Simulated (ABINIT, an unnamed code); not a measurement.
# Excitons of LaAlH6 (R-3m): kernels and approximations, part 3 of 3

Wanted: excitons and ε₂ of LaAlH6 (R-3m).

ABINIT 10.8.3.22 (patched build) and the unnamed code; PBEsol and many-body steps on it, plane waves. Known limits of the many-body steps: not at the basis limit; f levels unsure; no spin-orbit coupling; coarse k mesh; bindings not settled in the k mesh.

So far. Step 9 (Dielectric constant by perturbation theory): The field response gives a mean ε∞ of 6.44, which the model screening below takes as its input. Step 11 (Empty states on the mesh, 4×4×4 mesh, 30 bands): On this mesh the gap is 2.485 eV.

### 12. Denser, shifted k mesh (4×4×4)

This step: Bethe-Salpeter equation on PBEsol with a scissors shift, plane waves, norm-conserving pseudopotentials.

Input file run.abi:

```
acell 3*1.0 Angstrom
rprim 
  3.258000458606 1.881007441796 2.097130288200
  -3.258000458606 1.881007441796 2.097130288200
  -0.000000000000 -3.762014883593 2.097130288200
ntypat 3
znucl 57 13 1
natom 8
typat 1 2 3 3 3 3 3 3
xred 
  0.500000000000 0.500000000000 0.500000000000
  0.000000000000 0.000000000000 0.000000000000
  0.939950120000 0.291822870000 0.291822870000
  0.291822870000 0.939950120000 0.291822870000
  0.291822870000 0.291822870000 0.939950120000
  0.060049880000 0.708177130000 0.708177130000
  0.708177130000 0.060049880000 0.708177130000
  0.708177130000 0.708177130000 0.060049880000
pp_dirpath "pseudos"
pseudos "La.upf, Al.upf, H.upf"
ecut 50
ngkpt 4 4 4
nshiftk 1
shiftk 0.11 0.21 0.31
kptopt 3
chksymbreak 0
istwfk *1
occopt 1
irdwfk 1
optdriver 99
bs_calctype 1
mbpt_sciss 0.999 eV
bs_loband 6
nband 24
bs_exchange_term 1
bs_coulomb_term 21
bs_coupling 0
bs_algorithm 2
bs_freq_mesh 0 10 0.1 eV
zcut 0.15 eV
ecuteps 3
ecutwfn 25
inclvkb 2
mdf_epsinf 6.44
irdden 1
bs_haydock_niter 300
bs_haydock_tol -0.02 0
indata_prefix "in"
outdata_prefix "out"
tmpdata_prefix "tmp"
```

Started as:

```
$ abinit run.abi > log
```

Numbers of over 12 decimals in the logs are rounded to 6 here.

The log of the run:

```text
.Version 10.8.3.22 of ABINIT. v10.8.2 released Aug 2026.

 Symmetries : space group R-3 m (#166); Bravais hR (rhombohedral)
[... echo of the input left out ...]
== DATASET  1 ==================================================================
-   mpi_nproc: 1, omp_nthreads: -1 (-1 if OMP is not activated)

--- !DatasetInfo
iteration_state: {dtset: 1, }
dimensions: {natom: 8, nkpt: 64, mband: 24, nsppol: 1, nspinor: 1, nspden: 1, mpw: 3123, }
cutoff_energies: {ecut:  25.0, pawecutdg:  -1.0, }
[...]
0.1000   6.0131   0.0066   5.1863   0.0036   5.8372   0.0056
   0.2000   6.0197   0.0133   5.1898   0.0071   5.8428   0.0113
[...]
0.8000   6.1565   0.0570   5.2626   0.0298   5.9582   0.0478
   0.9000   6.1970   0.0655   5.2838   0.0340   5.9922   0.0547

== END DATASET(S) ==============================================================
================================================================================

 -outvars: echo values of variables after computation  --------
           etotal      0.0000000000E+00
            nband          24
             nkpt          64
          spgroup         166
 [... the other variables as echoed above ...]

 Calculation completed.
```

Numbers from this step:

| Property | Result |
| --- | --- |
| direct gap of the transition levels | 3.963 eV |
| transitions in the window | 4480 |
| Coulomb term of one mesh cell | 0.3732 eV |

Mean over the three Cartesian directions of q; broadening 0.15 eV; transition window only. Limits: finite bands, cutoff and mesh; f levels unsure; no spin-orbit coupling; exciton not shown settled in the k mesh. ε₂ against photon energy; read off at these points:

```
photon energy (eV)     BSE  no electron-hole interaction  Kohn-Sham, no shift
              0.00       0                             0                    0
              0.30  0.0170                        0.0108               0.0201
              0.50  0.0287                        0.0182               0.0341
              0.80  0.0478                        0.0298               0.0571
              1.10  0.0696                        0.0428               0.0842
              1.40   0.096                        0.0576                0.118
              1.60   0.117                        0.0690                0.147
              1.90   0.158                        0.0894                0.206
              2.20   0.215                         0.115                0.297
              2.40   0.268                         0.137                0.394
              2.70   0.389                         0.181                0.676
              3.00   0.613                         0.247                 1.58
              3.20   0.902                         0.311                 2.91
              3.50    2.11                         0.475                 7.83
              3.80    7.01                         0.873                 11.9
              4.10    16.7                          2.14                 9.36
              4.30    13.3                          4.18                 9.22
              4.60    8.17                          10.1                 6.03
              4.90    7.23                          10.6                 4.97
              5.10    5.85                          9.37                 5.67
              5.40    5.02                          8.23                 6.52
              5.70    6.17                          5.42                 7.98
              5.90    6.97                          4.97                 7.09
              6.20    7.86                          6.06                 5.68
              6.50    5.76                          6.84                 5.06
              6.80    5.14                          7.84                 5.34
              7.00    5.13                          6.47                 5.87
              7.30    5.88                          5.28                 5.32
              7.60    6.41                          5.09                 4.84
              7.80    5.34                          5.34                 4.99
              8.10    4.50                          5.77                 5.52
              8.40    4.58                          5.20                 4.21
              8.60    4.79                          4.84                 3.88
              8.90    3.40                          5.36                 3.71
              9.20    2.73                          5.10                 3.36
              9.50    2.72                          3.94                 3.13
              9.70    2.51                          3.88                 2.52
             10.00    1.98                          3.69                 1.84
```

### 13. The runs together

```
                                   run   mesh  transitions  broadening (eV)  direct gap (eV)  lowest state (eV)  binding (eV)  mesh cell's term (eV)  tallest peak (eV)  height
                              excitons  2×2×2          560             0.15            4.037              3.468         0.569                  0.594               4.20    32.2
            triplet (no exchange term)  2×2×2          400             0.15            4.037              3.435         0.603                  0.594                  -       -
                   beyond Tamm-Dancoff  2×2×2          400             0.15            4.037              3.470         0.567                  0.594               4.20    30.4
RPA with local fields (no direct term)  2×2×2          560             0.15            4.037                  -             -                      -               5.20    17.5
                       model screening  2×2×2          560             0.15            4.037                  -             -                  0.746               4.10    28.3
        denser, shifted k mesh (4×4×4)  4×4×4         4480             0.15            3.963                  -             -                  0.373               4.10    16.7
```

### 14. What came out

```yaml
excitons: lowest state 3.468 eV (not settled in the k mesh)
triplet_no_exchange_term: lowest state 3.435 eV (not settled in the k mesh)
beyond_tamm_dancoff: lowest state 3.470 eV (not settled in the k mesh)
rpa_with_local_fields_no_direct_term: tallest peak 5.2 eV
model_screening: tallest peak 4.1 eV
denser_shifted_k_mesh_4x4x4: tallest peak 4.1 eV
```

On the 2×2×2 mesh the lowest exciton lies at 3.468 eV, 0.569 eV below the direct gap; one cell of the mesh carries a screened Coulomb term of 0.59 eV by a cubic estimate, rough for this lattice, so this binding is not shown settled. That state is dark or weak; the first strong one lies at 3.571 eV. Bindings below are those of the lowest state. Triplet (no exchange term), against «excitons (2×2×2)»: the lowest state moves by −0.034 eV (keys changed: nband, bs_exchange_term and bs_freq_mesh). Triplets are dark. Beyond Tamm-Dancoff, against «excitons (2×2×2)»: the lowest state stays within 0.01 eV (keys changed: nband, bs_coupling and bs_freq_mesh). RPA with local fields (no direct term), against «excitons (2×2×2)»: the tallest peak goes from 4.20 eV to 5.20 eV (keys changed: bs_coulomb_term, bs_algorithm, bs_haydock_niter and bs_haydock_tol). Model screening, against «excitons (2×2×2)»: the tallest peak goes from 4.20 eV to 4.10 eV (keys changed: bs_coulomb_term, bs_algorithm, irdscr, mdf_epsinf, irdden, bs_haydock_niter and bs_haydock_tol). Denser, shifted k mesh (4×4×4), against «model screening (2×2×2)»: the tallest peak stays (keys changed: ngkpt, shiftk, kptopt and ecuteps). For «beyond Tamm-Dancoff» the program prints the energy to 0.01 eV alone, so further digits and smaller shifts mean nothing. A rigid shift treats all transitions alike. In the G0W0 table the openings from the upper filled bands to the empty bands at the same k run from +0.90 to +3.85 eV (median +2.22), where the shift is +1.00 eV, so peaks stand off by such differences. Lines within a few meV of each other can be one level split by numerical noise, or distinct levels. Screening is static and electronic alone, and only transitions inside the band window count. The 2×2×2 mesh is coarse for this cell, which bears on the long-range parts of exchange and screening. Empty 4f levels lie among the conduction bands. Their place in the start is unsure; it enters the screening, and the edge itself where they lie low. The many-body steps are scalar-relativistic: spin-orbit coupling is not in them.

[Paths, hosts, dates, memory and timing lines, banners, echoed tables and standing remarks are left out of the program output.]

[Logs are printed without paths, hosts, clocks, repeated set-up lines and the standing remarks that a program may print on its own settings, such as how far it seeks lower states.]

[Runs of the session that timed out or met a known fault of the program may be left out.]

[Hosts, paths, dates, database ids (printed as entryN), source tags and the programs' standing remarks are cut or masked in the printed files.]

[G0W0 gaps are taken among the corrected bands and points alone; a level outside them can change the order at an edge.]

[Where the unnamed code stands beside ABINIT at settings called matched, ABINIT's density can come from a denser mesh and the files from another edition; pairs whose starting gaps differed by over 0.03 eV were left out, so agreement reads better than it is.]
